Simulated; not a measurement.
# Ge_Al (0) in a 72-atom cell of AlN (P6_3mc), part 3 of 3

One charge state (0) of a substitutional impurity in AlN (P6_3mc), run in a cell of 72 host atoms with 1 Al taken out and 1 Ge put in.

Plane-wave PAW DFT, r2SCAN and HSE06; relaxation and single points of a defect supercell.

So far. Step 4 (Levels and charges at this geometry): Under HSE06 at one point at (¼, ¼, ¼), the highest filled state is spin up, spread over 7 of 72 atoms, and the lowest empty one, 1.66 eV above it, is spin down, spread over 10 of 72 atoms.

## 4. Levels and charges at this geometry (continued)

Level of this step: plane-wave PAW DFT, HSE06; single point of a supercell; PAW set soft_1.

Spin density in the ac plane at fractional y = 0.556, through the centre, with atoms of Al and N and Ge within 0.45 Å of it.

Ten even steps from '_' (-0.06 e/Å³) to '@' (0.29 e/Å³), each cell a mean:
```
....................................................
....................................................
....................................................
......................::::..........................
....................::::::::........................
....................::::::..........................
....................::----::........................
..................::==@@##--........................
....................::----::........................
....................................................
..................::::::::::........................
..................::::__..::........................
....................::..::..........................
......................::............................
....................................................
....................................................
....................................................
....................................................
......::................................::..........
....................................................
....................................................
....................................................
....................................................
....................................................
```
Columns run along a (9.3 Å), rows up along c (10.0 Å). Atoms in or near the plane, at fractional coordinates: Al at (0.11, 0.50), N at (0.11, 0.19), Al at (0.11, 0.00), N at (0.11, 0.69), Ge at (0.43, 0.51), N at (0.44, 0.19), Al at (0.45, 0.00), N at (0.45, 0.71), Al at (0.78, 0.50), N at (0.78, 0.19), Al at (0.78, 0.00), N at (0.78, 0.69).

Valence density in the ac plane at fractional y = 0.556, through the centre, with atoms of Al and N and Ge within 0.45 Å of it. It is the smooth field of the valence electrons, not physical close to the nuclei.

Ten steps, logarithmic in the rise over the least value, from '_' (0 e/Å³) to '@' (25 e/Å³), each cell a mean:
```
....______..::::::..______....::::....______....::::
....______..::::::..______....::::....______....::::
..__________......__________........__________......
____________________________________________________
__........________....::....__________......________
..::----::..____..::--====--..____..::------::..____
::==++++==::..__..::==++++==::..__..--++++++--..__..
::==++++==::..__..::==++++==::____..--++++++--..____
..--====--::______..::----::..____..::======::..____
__..::::::..______..::::::..________..::::::..______
__________________..==****--..______________________
..________........::**@@@@++........__________......
..________........::==####--....::....______....::::
....____....::::......::::......::::..______....::::
..________........____________........________......
____________________________________________________
__........__________......____________......________
..::----::..______..::----::..____..::------::..____
::==++++==::..__..::==++++==::..__..--==++++--..__..
::==++++==::..__..::==++++==::..__..--++++++--..__..
..--====--..______..--====--..____..::======::..____
__..::::::..______..::::::..________..::::::..______
____________________________________________________
..________..........________........__________......
```
Columns run along a (9.3 Å), rows up along c (10.0 Å). Atoms in or near the plane, at fractional coordinates: Al at (0.11, 0.50), N at (0.11, 0.19), Al at (0.11, 0.00), N at (0.11, 0.69), Ge at (0.43, 0.51), N at (0.44, 0.19), Al at (0.45, 0.00), N at (0.45, 0.71), Al at (0.78, 0.50), N at (0.78, 0.19), Al at (0.78, 0.00), N at (0.78, 0.69).

Electrostatic potential energy in the ac plane at fractional y = 0.556, through the centre, with atoms of Al and N and Ge within 0.45 Å of it. With pseudopotentials it is smooth inside the atoms' cores, unlike the true potential.

Ten even steps from '0' (-34 eV) to '9' (11 eV), each cell a mean:
```
76897799977986799867986899
97666899986667999986667999
99889999999889999998889999
99999999999999999999999999
99999987899999987899999888
88768876787447876898689867
86103887882004877872027877
95002899994016999971017989
98436999998668999995359999
98778999997668999997778999
86776799974445799976766899
77997699854554799868996899
76896799964544799867986899
97666899986557999986667999
99889999999889999999889999
99999999999999999999999999
99999988899999988999999888
89778877798779877898789877
85104877884015877873027877
94002898982004988971006999
97436999997348999995358999
98778999998778999997779999
86776799976776899976767899
76997699967996799868996899
```
Columns run along a (9.3 Å; values clipped at the 3rd and 97th percentile), rows up along c (10.0 Å). Atoms in or near the plane, at fractional coordinates: Al at (0.11, 0.50), N at (0.11, 0.19), Al at (0.11, 0.00), N at (0.11, 0.69), Ge at (0.43, 0.51), N at (0.44, 0.19), Al at (0.45, 0.00), N at (0.45, 0.71), Al at (0.78, 0.50), N at (0.78, 0.19), Al at (0.78, 0.00), N at (0.78, 0.69).

## 5. Outcome

| Item | Value |
| --- | --- |
| charge | 0 |
| total moment | 1.00 μB, locked in the input |
| energy gained in the first finished relaxation of this state as set up | 2.55 eV, from the randomly displaced start |
| largest displacement from the ideal sites (HSE06) | 0.20 Å, counted against the far atoms |
| neighbours of Ge34 (HSE06) | N 1.97, N 1.98, N 1.98, N 2.01, Al 2.93, Al 2.94 Å |
| move of Ge34 off its site | 0.20 Å |
| highest filled state at the first k-point | spin up, spread over 7 of 72 atoms |
| lowest empty state at the first k-point | 1.66 eV above it, spin down, spread over 10 of 72 atoms |
| largest moment in an atom's sphere | 0.13 μB on N11, 2.0 Å from the centre; 2 others come within a tenth of that |
| largest contact hyperfine coupling | -593 MHz (73Ge, Ge34) |

What this shows: At charge 0 the cell relaxes by 2.55 eV from its start (a figure that depends in part on that start) in its first finished relaxation; after the last one (HSE06) atoms stand up to 0.20 Å from the ideal sites; at the first k-point the highest filled state is spread over 7 of 72 atoms and the lowest empty one lies 1.66 eV above it. The energy fell by 2.550 eV from the randomly displaced start; against the sites as typed, Ge34 ends farthest off, by 0.19 Å, once the mean shift is taken out. Under HSE06, from the first step to the last the energy fell by 0.002 eV, and the largest move was 0.012 Å (N40). Limits: one k-point off the zone centre stands for the whole zone.

Wall times in the study that this comes from, which may hold more runs than are used here, on shared hosts:

| run | level | formula | atoms | charge | k-mesh | cutoff | hardware | runs | wall time |
| --- | --- | --- | --- | --- | --- | --- | --- | --- | --- |
| relaxation of atoms | r2SCAN | Al35GeN36 | 72 | -1 to +1 | 1×1×1 | 500 eV | 8 threads of Arm Neoverse V1 | 2 | 42 to 85 s each |
| relaxation of atoms | r2SCAN, spin-polarised | Al35GeN36 | 72 | 0 | 1×1×1 | 500 eV | 8 threads of Arm Neoverse V1 | 1 | 2.7 min |
| write-host-input (post-processing) | – | AlN | 4 | 0 | – | – | 8 threads of Arm Neoverse V1 | 3 | 0.49 to 2.1 s each |
| relaxation of atoms | r2SCAN | AlN | 8 | 0 | 3×3×1 | 500 eV | 8 threads of Arm Neoverse V1 | 1 | 1.9 s |
| relaxation of atoms | HSE06 | Al35GeN36 | 72 | -1 to +1 | 1×1×1 | 420 eV | 8 threads of Arm Neoverse V1 | 2 | 3.5 min each |
| relaxation of atoms | HSE06, spin-polarised | Al35GeN36 | 72 | 0 | 1×1×1 | 420 eV | 8 threads of Arm Neoverse V1 | 1 | 7.7 min |
| relaxation of atoms | HSE06 | AlN | 36 | 0 | 1×1×2 | 420 eV | 8 threads of Arm Neoverse V1 | 1 | 40 s |
| SCF, from a saved state | HSE06 | Al35GeN36 | 72 | -1 to +1 | 1×1×1 | 420 eV | 8 threads of Arm Neoverse V1 | 2 | 54 to 58 s each |
| SCF and fields at the nuclei, from a saved state | HSE06, spin-polarised | Al35GeN36 | 72 | 0 | 1×1×1 | 420 eV | 8 threads of Arm Neoverse V1 | 1 | 2.2 min |
| SCF | HSE06 | AlN | 36 | 0 | 1×1×1 to 1×1×2 | 420 eV | 8 threads of Arm Neoverse V1 | 2 | 6.8 to 24 s each |
| cell relaxation | r2SCAN | AlN | 4 | 0 | 10×10×6 | 500 eV | 4 threads of Arm Neoverse V1 | 1 | 6.7 s |
| DFPT phonons | PBEsol | AlN | 4 | 0 | 9×9×5 | 420 eV | 4 threads of Arm Neoverse V1 | 1 | 24 s |
| relaxation of atoms | r2SCAN | AlN | 72 | 0 | 1×1×1 | 500 eV | 8 threads of Arm Neoverse V2 | 1 | 19 s |

Each time is that of one step. Some steps read the files of earlier runs, which need not all be listed here.

[Logs are printed without paths, hosts, clocks, repeated set-up lines and the standing remarks that a program may print on its own settings, such as how far it seeks lower states.]

[Hosts, paths, dates, database ids (printed as entryN), source tags and the programs' standing remarks are cut or masked in the printed files.]

[A defect's name tells the site on which it was built; relaxed atoms can leave that site.]

[For some hosts the program warned that the k-mesh of the response run may be too coarse for force constants and the static dielectric constant; such warnings are not shown here.]
